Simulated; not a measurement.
# fcc Cu(111) / hcp Ru(0001) interface: specific resistance, part 2 of 3

Aim: the specific resistance of the fcc Cu(111) / hcp Ru(0001) interface. Experiment: current-perpendicular-to-plane resistances of sputtered multilayers at 4.2 K give 2AR = 2.2 fΩ m² (J. Bass, CPP magnetoresistance of magnetic multilayers: a critical review, arXiv:1511.07387 (2015), Table 10). Those interfaces are textured, rough and intermixed over some layers.

unnamed code; plane-wave DFT, PBE, PAW files; ballistic transport by layer matching (Landauer), zero bias (the session's first sound run).

So far, transmission per spin nearest the Fermi level: step 2 (transmission: PBE) 0.407.

## Step 4: Transmission: PBE, coarse mesh, least span asked of the mesh across the current 40 Å

The same cell on a mesh a third as fine shows what a quick run would give. To save time only the energies from -0.06 to 0.06 eV are solved. The mesh is 18×18 and the cutoff, the files' own for this level, 420 eV.

This step: plane-wave DFT, PBE, PAW files; ballistic transport by layer matching (Landauer), zero bias.

Input file input.yaml:

```yaml
crystal:
  lattice:
    - [2.6309813649, 0.0, 0.0]
    - [-1.3154906824, 2.2784966989, 0.0]
    - [0.0, 0.0, 44.9041155987]
  atoms:
    - { symbol: Cu, position: [0.0, 0.0, 0.0222696737] }
    - { symbol: Cu, position: [0.3333333333, 0.6666666667, 0.0661427587] }
    - { symbol: Cu, position: [0.6666666667, 0.3333333333, 0.1100158438] }
    - { symbol: Cu, position: [0.0, 0.0, 0.1538889288] }
    - { symbol: Cu, position: [0.3333333333, 0.6666666667, 0.1977620139] }
    - { symbol: Cu, position: [0.6666666667, 0.3333333333, 0.241635099] }
    - { symbol: Cu, position: [0.0, 0.0, 0.285508184] }
    - { symbol: Cu, position: [0.3333333333, 0.6666666667, 0.3293812691] }
    - { symbol: Cu, position: [0.6666666667, 0.3333333333, 0.3732543541] }
    - { symbol: Ru, position: [0.0, 0.0, 0.4204051564] }
    - { symbol: Ru, position: [0.6666666667, 0.3333333333, 0.470833676] }
    - { symbol: Ru, position: [0.0, 0.0, 0.5212621955] }
    - { symbol: Ru, position: [0.6666666667, 0.3333333333, 0.571690715] }
    - { symbol: Ru, position: [0.0, 0.0, 0.6221192346] }
    - { symbol: Ru, position: [0.6666666667, 0.3333333333, 0.6725477541] }
    - { symbol: Ru, position: [0.0, 0.0, 0.7229762737] }
    - { symbol: Ru, position: [0.6666666667, 0.3333333333, 0.7734047932] }
    - { symbol: Ru, position: [0.0, 0.0, 0.8238333127] }
    - { symbol: Ru, position: [0.6666666667, 0.3333333333, 0.8742618323] }
    - { symbol: Ru, position: [0.0, 0.0, 0.9246903518] }
    - { symbol: Ru, position: [0.6666666667, 0.3333333333, 0.9751188714] }
kpoints:
  mp_grid: { grid: [16, 16, 1] }
hamiltonian:
  xc: pbe
scf:
  occupations: { method: fermi_dirac, width: 0.1 }
output:
  transmission:
    leads: [[3, 4], [14, 16]]
    kmesh: [18, 18]
    e_range: [-0.06, 0.06]
    de: 0.04
  write_potential: true
  write_density: true
  volumetric_format: npy
```

The run is started by

```
$ dft run input.yaml --threads 4 --pin off --max-ram 15360MiB --backend cpu --events-out ev --progress --plain --runs-dir out
```

Numbers of over 12 decimals in the logs are rounded to 6 here.

Log:

```text
[...]
Crystal: 21 atoms, lattice volume = 269.186 Å³
Basis set: ecut = 420 eV, 5389 PW (Γ)
Bands: 218, of which v1, the nominal top of the filled ones, is band 182 counted from 1 (181 counted from 0)
Symmetry: 12 space group operations
[...]
k-points: 30 of 256
[...]
SCF iter   1: F=—  HF=-130169.148978 eV  |F-HF|=—  |Δ(HF+E_count)|=         —  Δρ=1.39e-2  dr2=4.59e1  ethr=1.77e-3  ⟨swp⟩=4.8  Hψ=19598  notcnv=0  defer=215
[...]
SCF iter  12: F=-130169.040557 eV  HF=-130169.040557 eV  |F-HF|=5.52e-8  |Δ(HF+E_count)|=   1.88e-8  Δρ=1.96e-6  dr2=5.56e-8  ethr=2.75e-11  ⟨swp⟩=7.0  Hψ=20246  notcnv=0
SCF 1 converged in 12 iterations: F = -130169.040557 eV  dr2 = 5.56e-8
[...]
transmission: 151 of 1480 steps passed
transmission: 299 of 1480 steps passed
[...]
transmission: 1480 of 1480 steps passed
SCF converged after 12 iterations
Free energy (F): -130169.040557 eV
[...]
Internal energy: -130168.550427 eV  (E = F + TS)
E sigma→0 (E₀):  -130168.795492 eV
Entropy (-TS):   -0.490130 eV (-23.340 meV/atom)
Fermi energy:    20.878585 eV
[...]
--- Band table (eV; the first three rows and the last of 30) ---
  k-point 0: bands = [... 178 lower, 19.2966, 19.2966, 19.3129, 19.3513, 20.1664, 20.1664, 20.2431, 20.2696, ... 32 higher]
  k-point 1: bands = [... 178 lower, 19.1928, 19.3019, 19.4347, 19.4720, 19.9093, 19.9333, 20.0792, 20.1197, ... 32 higher]
  k-point 2: bands = [... 178 lower, 19.2423, 19.2871, 19.3230, 19.3360, 19.3438, 19.7919, 19.8644, 19.9801, ... 32 higher]
  k-point 29: bands = [... 178 lower, 21.3783, 21.4697, 21.5414, 21.7367, 21.8665, 21.9411, 21.9762, 22.1076, ... 32 higher]
--- Transmission ---
  basis      : 55 plane waves across, 40 finite elements along
  points     : 37, standing for a mesh of 18 x 18
[...]
channels       : 8.425926e-1 a spin
    conductance    : none, the energies end too early or step too widely for 300 K: set another output.transmission.e_range or a lower de, or, where they end at an eighth of basis.ecutwfc, a higher one
    slowest decay  : 0.0893 /Å at (0.0000, 0.0000)
[...]
channels       : 1.302469e0 a spin
[...]
slowest decay  : 0.0428 /Å at (0.2778, 0.2222)
  junction   : crystal 0 to crystal 1, 9.17 to 27.50 Å
    transmission   : 3.937122e-1 a spin
[...]
```

Elapsed: 40 s, on 4 threads of Arm Neoverse V2, shared host; peak memory 2.1 GiB; 2.6 min of CPU time.

The run finished; it serves as a test, and its numbers are not taken as the result.

## Step 5: Resistance: PBE, coarse mesh

This step: plane-wave DFT, PBE, PAW files; ballistic transport by layer matching (Landauer), zero bias; specific resistance of one interface, 1/T less the mean of the leads' 1/N.

This step gave:

- area resistance: 1.227 fΩ m²
- T over the leads' mean channel count: 0.3632
- twice the interface resistance (2AR, or 2AR* for magnets): 2.454 fΩ m²

Twice the interface resistance is 2.45 fΩ m² here, against 2.25 in the first run; 36.3 % of the two leads' mean channel count pass, 38.5 % before.

## Step 6: Transmission: LDA

The functional changes to LDA at the same atoms, which shifts d bands against the Fermi level. To save time only the energies from -0.06 to 0.06 eV are solved. The mesh is 54×54 and the cutoff, the files' own for this level, 420 eV.

This step: plane-wave DFT, LDA, PAW files; ballistic transport by layer matching (Landauer), zero bias.

input.yaml, as its differences from that of step 4:

```diff
@@ -30,3 +30,3 @@
 hamiltonian:
-  xc: pbe
+  xc: lda
 scf:
@@ -36,3 +36,3 @@
     leads: [[3, 4], [14, 16]]
-    kmesh: [18, 18]
+    kmesh: [54, 54]
     e_range: [-0.06, 0.06]
```

Log:

```text
[...]
Crystal: 21 atoms, lattice volume = 269.186 Å³
Basis set: ecut = 420 eV, 5389 PW (Γ)
Bands: 218, of which v1, the nominal top of the filled ones, is band 182 counted from 1 (181 counted from 0)
Symmetry: 12 space group operations
[...]
k-points: 30 of 256
[...]
SCF iter   1: F=—  HF=-128098.991968 eV  |F-HF|=—  |Δ(HF+E_count)|=         —  Δρ=1.72e-2  dr2=6.56e1  ethr=1.77e-3  ⟨swp⟩=4.9  Hψ=19738  notcnv=0  defer=225
[...]
SCF iter  13: F=-128098.735360 eV  HF=-128098.735361 eV  |F-HF|=9.18e-8  |Δ(HF+E_count)|=   5.89e-9  Δρ=1.44e-6  dr2=9.26e-8  ethr=2.75e-11  ⟨swp⟩=1.1  Hψ=12938  notcnv=0
SCF 1 converged in 13 iterations: F = -128098.735360 eV  dr2 = 9.26e-8
[...]
transmission: 1091 of 10840 steps passed
transmission: 2171 of 10840 steps passed
[...]
transmission: 10840 of 10840 steps passed
SCF converged after 13 iterations
Free energy (F): -128098.735360 eV
[...]
Internal energy: -128098.247955 eV  (E = F + TS)
E sigma→0 (E₀):  -128098.491658 eV
Entropy (-TS):   -0.487405 eV (-23.210 meV/atom)
Fermi energy:    20.512044 eV
[...]
--- Band table (eV; the first three rows and the last of 30) ---
  k-point 0: bands = [... 178 lower, 18.9110, 18.9110, 18.9360, 18.9787, 19.7994, 19.7994, 19.8800, 19.8982, ... 32 higher]
  k-point 1: bands = [... 178 lower, 18.8063, 18.9164, 19.0568, 19.0932, 19.5403, 19.5636, 19.7118, 19.7536, ... 32 higher]
  k-point 2: bands = [... 178 lower, 18.8664, 18.9076, 18.9472, 18.9580, 18.9639, 19.4178, 19.4957, 19.6113, ... 32 higher]
  k-point 29: bands = [... 178 lower, 21.0156, 21.1124, 21.1801, 21.3771, 21.5066, 21.5830, 21.6177, 21.7512, ... 32 higher]
--- Transmission ---
  basis      : 55 plane waves across, 40 finite elements along
  points     : 271, standing for a mesh of 54 x 54
[...]
channels       : 8.693416e-1 a spin
[...]
slowest decay  : 0.0241 /Å at (0.0370, 0.0000)
[...]
channels       : 1.268176e0 a spin
[...]
slowest decay  : 0.0090 /Å at (0.2963, 0.2037)
  junction   : crystal 0 to crystal 1, 9.17 to 27.50 Å
    transmission   : 4.061610e-1 a spin
[...]
```

It took 71 s on 4 threads; peak memory 2.1 GiB; 4.4 min of CPU time.

Numbers from this step:

```yaml
free_energy: -128098.7354 eV
energy_at_zero_smearing: -128098.4917 eV
fermi_energy: 20.51 eV
step_of_the_lead_s_potential: 3.4 meV
step_of_the_upper_lead_s_potential: 4.8 meV
```

Per spin. Transmission, zone mean against energy, zero at the Fermi level:

```tsv
energy (eV)	transmission, zone mean
-0.0600	0.412
-0.0200	0.406
0.0200	0.423
0.0600	0.423
```

Over the solved energies the transmission per spin lies between 0.406 and 0.423, out of 0.869 channels of the lead on average (up to 0.869).

## Step 7: Resistance: LDA

This step: plane-wave DFT, LDA, PAW files; ballistic transport by layer matching (Landauer), zero bias; specific resistance of one interface, 1/T less the mean of the leads' 1/N.

This step gave:

```
area resistance                                           : 1.113 fΩ m²
T over the leads' mean channel count                      : 0.3872
twice the interface resistance (2AR, or 2AR* for magnets) : 2.225 fΩ m²
```

Twice the interface resistance is 2.23 fΩ m² here, against 2.25 in the first run; 38.7 % of the two leads' mean channel count pass, 38.5 % before.

## Step 8: Transmission: r2SCAN, cutoff 500 eV

The same with r2SCAN, the dearer rung. To save time only the energies from -0.06 to 0.06 eV are solved. The mesh is 54×54 and the cutoff, the files' own for this level, 500 eV.

This step: plane-wave DFT, r2SCAN, PAW files; ballistic transport by layer matching (Landauer), zero bias.

input.yaml, as its differences from that of step 6:

```diff
@@ -30,3 +30,3 @@
 hamiltonian:
-  xc: lda
+  xc: r2scan
 scf:
```

Total energies of two functionals don't compare. The cutoff isn't typed and follows the default for these files.

Log:

```text
[...]
Crystal: 21 atoms, lattice volume = 269.186 Å³
Basis set: ecut = 500 eV, 6859 PW (Γ), exchange–correlation on 80×80×1440 points (64 copies of the dense FFT grid, shifted against one another)
Bands: 218, of which v1, the nominal top of the filled ones, is band 182 counted from 1 (181 counted from 0)
Symmetry: 12 space group operations
[...]
k-points: 30 of 256
[...]
SCF iter   1: F=—  HF=-130368.122411 eV  |F-HF|=—  |Δ(HF+E_count)|=         —  Δρ=3.97e-2  dr2=1.17e2  dr2_τ=1.55e-1  ethr=1.77e-3  ⟨swp⟩=5.0  Hψ=19767  notcnv=0  defer=204
[...]
SCF iter  19: F=-130367.745293 eV  HF=-130367.745293 eV  |F-HF|=6.10e-8  |Δ(HF+E_count)|=   4.70e-9  Δρ=2.05e-6  dr2=6.37e-8  dr2_τ=2.24e-10  ethr=2.75e-11  ⟨swp⟩=2.0  Hψ=12040  notcnv=0
SCF 1 converged in 19 iterations: F = -130367.745293 eV  dr2 = 6.37e-8
[...]
transmission: 1119 of 11111 steps passed
transmission: 2226 of 11111 steps passed
[...]
transmission: 11111 of 11111 steps passed
SCF converged after 19 iterations
Free energy (F): -130367.745293 eV
[...]
Internal energy: -130367.274226 eV  (E = F + TS)
E sigma→0 (E₀):  -130367.509759 eV
Entropy (-TS):   -0.471067 eV (-22.432 meV/atom)
Fermi energy:    20.714022 eV
[...]
--- Band table (eV; the first three rows and the last of 30) ---
  k-point 0: bands = [... 178 lower, 19.0459, 19.0459, 19.0963, 19.1364, 19.9666, 19.9666, 20.0673, 20.0902, ... 32 higher]
  k-point 1: bands = [... 178 lower, 18.9446, 19.0513, 19.2097, 19.2433, 19.7002, 19.7261, 19.8767, 19.9273, ... 32 higher]
  k-point 2: bands = [... 178 lower, 19.0054, 19.0435, 19.0872, 19.0988, 19.1085, 19.5769, 19.6547, 19.7713, ... 32 higher]
  k-point 29: bands = [... 178 lower, 21.2373, 21.3327, 21.4056, 21.6080, 21.7457, 21.8199, 21.8587, 21.9917, ... 32 higher]
--- Transmission ---
  basis      : 61 plane waves across, 41 finite elements along
  points     : 271, standing for a mesh of 54 x 54
[...]
channels       : 8.693416e-1 a spin
[...]
slowest decay  : 0.0250 /Å at (0.0370, 0.0000)
[...]
channels       : 1.268176e0 a spin
[...]
slowest decay  : 0.0089 /Å at (0.2963, 0.2037)
  junction   : crystal 0 to crystal 1, 9.17 to 27.50 Å
    transmission   : 4.071831e-1 a spin
[...]
```

Elapsed: 2.2 min, on 4 threads; peak memory 3 GiB; 8.4 min of CPU time.

This step gave:

```yaml
free_energy: -130367.7453 eV
energy_at_zero_smearing: -130367.5098 eV
fermi_energy: 20.71 eV
step_of_the_lead_s_potential: 3.7 meV
step_of_the_upper_lead_s_potential: 4.5 meV
```

Per spin. The transmission, zone mean by energy, zero at the Fermi level:

```tsv
energy (eV)	transmission, zone mean
-0.0600	0.412
-0.0200	0.407
0.0200	0.423
0.0600	0.424
```

Over the solved energies the transmission per spin lies between 0.407 and 0.424, out of 0.870 channels of the lead on average (up to 0.871).

## Step 9: Resistance: r2SCAN

This step: plane-wave DFT, r2SCAN, PAW files; ballistic transport by layer matching (Landauer), zero bias; specific resistance of one interface, 1/T less the mean of the leads' 1/N.

Numbers from this step:

| Item | Value |
| --- | --- |
| area resistance | 1.111 fΩ m² |
| twice the interface resistance (2AR, or 2AR* for magnets) | 2.223 fΩ m² |

Twice the interface resistance is 2.22 fΩ m² here, against 2.25 in the first run; 38.7 % of the two leads' mean channel count pass, 38.5 % before.

## Step 10: Transmission: PBE on the lower metal's lattice, k-mesh 17×17×1, in plane spacing 2.5562 Å

The common lattice is now the lower metal's own, which puts all the misfit on the upper one. To save time only the energies from -0.06 to 0.06 eV are solved. The mesh is 56×56 and the cutoff, the files' own for this level, 420 eV.

This step: plane-wave DFT, PBE, PAW files; ballistic transport by layer matching (Landauer), zero bias.

The cell differs from the one that the last finished run ended in (a 2.631 → 2.556 Å, b 2.631 → 2.556 Å, c 44.904 → 47.571 Å).

Input file input.yaml:

```yaml
crystal:
  lattice:
    - [2.5561627297, 0.0, 0.0]
    - [-1.2780813649, 2.2137018601, 0.0]
    - [0.0, 0.0, 47.5712643923]
  atoms:
    - { symbol: Cu, position: [0.0, 0.0, 0.0210210936] }
    - { symbol: Cu, position: [0.3333333333, 0.6666666667, 0.0648941786] }
    - { symbol: Cu, position: [0.6666666667, 0.3333333333, 0.1087672637] }
    - { symbol: Cu, position: [0.0, 0.0, 0.1526403488] }
    - { symbol: Cu, position: [0.3333333333, 0.6666666667, 0.1965134338] }
    - { symbol: Cu, position: [0.6666666667, 0.3333333333, 0.2403865189] }
    - { symbol: Cu, position: [0.0, 0.0, 0.2842596039] }
    - { symbol: Cu, position: [0.3333333333, 0.6666666667, 0.328132689] }
    - { symbol: Cu, position: [0.6666666667, 0.3333333333, 0.3720057741] }
    - { symbol: Ru, position: [0.0, 0.0, 0.4191565764] }
    - { symbol: Ru, position: [0.6666666667, 0.3333333333, 0.4695850959] }
    - { symbol: Ru, position: [0.0, 0.0, 0.5200136154] }
    - { symbol: Ru, position: [0.6666666667, 0.3333333333, 0.570442135] }
    - { symbol: Ru, position: [0.0, 0.0, 0.6208706545] }
    - { symbol: Ru, position: [0.6666666667, 0.3333333333, 0.671299174] }
    - { symbol: Ru, position: [0.0, 0.0, 0.7217276936] }
    - { symbol: Ru, position: [0.6666666667, 0.3333333333, 0.7721562131] }
    - { symbol: Ru, position: [0.0, 0.0, 0.8225847327] }
    - { symbol: Ru, position: [0.6666666667, 0.3333333333, 0.8730132522] }
    - { symbol: Ru, position: [0.0, 0.0, 0.9234417717] }
    - { symbol: Ru, position: [0.6666666667, 0.3333333333, 0.9738702913] }
kpoints:
  mp_grid: { grid: [17, 17, 1] }
hamiltonian:
  xc: pbe
scf:
  occupations: { method: fermi_dirac, width: 0.1 }
output:
  transmission:
    leads: [[3, 4], [14, 16]]
    kmesh: [56, 56]
    e_range: [-0.06, 0.06]
    de: 0.04
  write_potential: true
  write_density: true
  volumetric_format: npy
```

Log:

```text
[...]
Crystal: 21 atoms, lattice volume = 269.186 Å³
Basis set: ecut = 420 eV, 5361 PW (Γ)
Bands: 218, of which v1, the nominal top of the filled ones, is band 182 counted from 1 (181 counted from 0)
Symmetry: 12 space group operations
[...]
k-points: 33 of 289
[...]
SCF iter   1: F=—  HF=-130166.065400 eV  |F-HF|=—  |Δ(HF+E_count)|=         —  Δρ=1.04e-2  dr2=5.99e0  ethr=1.77e-3  ⟨swp⟩=4.8  Hψ=21580  notcnv=0  defer=234
[...]
SCF iter  11: F=-130166.036883 eV  HF=-130166.036883 eV  |F-HF|=5.53e-8  |Δ(HF+E_count)|=   5.22e-9  Δρ=3.84e-6  dr2=4.24e-8  ethr=2.75e-11  ⟨swp⟩=7.0  Hψ=24599  notcnv=0
SCF 1 converged in 11 iterations: F = -130166.036883 eV  dr2 = 4.24e-8
[...]
transmission: 1131 of 11310 steps passed
transmission: 2262 of 11310 steps passed
[...]
transmission: 11310 of 11310 steps passed
SCF converged after 11 iterations
Free energy (F): -130166.036883 eV
[...]
Internal energy: -130165.482857 eV  (E = F + TS)
E sigma→0 (E₀):  -130165.759870 eV
Entropy (-TS):   -0.554026 eV (-26.382 meV/atom)
Fermi energy:    20.886962 eV
[...]
--- Band table (eV; the first three rows and the last of 33) ---
  k-point 0: bands = [... 178 lower, 19.1488, 19.1488, 19.2200, 19.2200, 19.5084, 19.5708, 20.0587, 20.3219, ... 32 higher]
  k-point 1: bands = [... 178 lower, 19.1142, 19.1550, 19.2240, 19.2296, 19.5108, 19.6358, 19.8406, 20.1693, ... 32 higher]
  k-point 2: bands = [... 178 lower, 19.1600, 19.1916, 19.2272, 19.2481, 19.2517, 19.6320, 20.1465, 20.2955, ... 32 higher]
  k-point 32: bands = [... 178 lower, 21.0848, 21.2122, 21.3884, 21.5655, 21.5779, 21.7364, 21.7777, 21.9367, ... 32 higher]
--- Transmission ---
  basis      : 55 plane waves across, 39 finite elements along
  points     : 290, standing for a mesh of 56 x 56
[...]
channels       : 8.007015e-1 a spin
[...]
slowest decay  : 0.0284 /Å at (0.0714, 0.0357)
[...]
channels       : 1.539860e0 a spin
[...]
slowest decay  : 0.0037 /Å at (0.2321, 0.1607)
  junction   : crystal 0 to crystal 1, 9.69 to 29.03 Å
    transmission   : 4.717537e-1 a spin
[...]
```

Wall time 67 s (4 threads); peak memory 2.2 GiB; 4.3 min of CPU time.

Numbers from this step:

```yaml
free_energy: -130166.0369 eV
energy_at_zero_smearing: -130165.7599 eV
fermi_energy: 20.89 eV
cell_area: 5.659 Å²
step_of_the_lead_s_potential: 3.6 meV
step_of_the_upper_lead_s_potential: 2.2 meV
```

Per spin. Table of transmission, zone mean by energy, zero at the Fermi level:

```tsv
energy (eV)	transmission, zone mean
-0.0600	0.468
-0.0200	0.472
0.0200	0.500
0.0600	0.543
```

Over the solved energies the transmission per spin lies between 0.468 and 0.543, out of 0.803 channels of the lead on average (up to 0.805).

## Step 11: Resistance: PBE on the lower metal's lattice

This step: plane-wave DFT, PBE, PAW files; ballistic transport by layer matching (Landauer), zero bias; specific resistance of one interface, 1/T less the mean of the leads' 1/N.

Numbers from this step:

| Quantity | Value |
| --- | --- |
| area resistance | 0.7867 fΩ m² |
| T over the leads' mean channel count | 0.4168 |
| twice the interface resistance (2AR, or 2AR* for magnets) | 1.573 fΩ m² |

Twice the interface resistance is 1.57 fΩ m² here, against 2.25 in the first run; 41.7 % of the two leads' mean channel count pass, 38.5 % before.

(Continued in part 3 of 3.)

[Logs are printed without paths, hosts, clocks, repeated set-up lines and the standing remarks that a program may print on its own settings, such as how far it seeks lower states.]

[Hosts, paths, dates, database ids (printed as entryN), source tags and the programs' standing remarks are cut or masked in the printed files.]
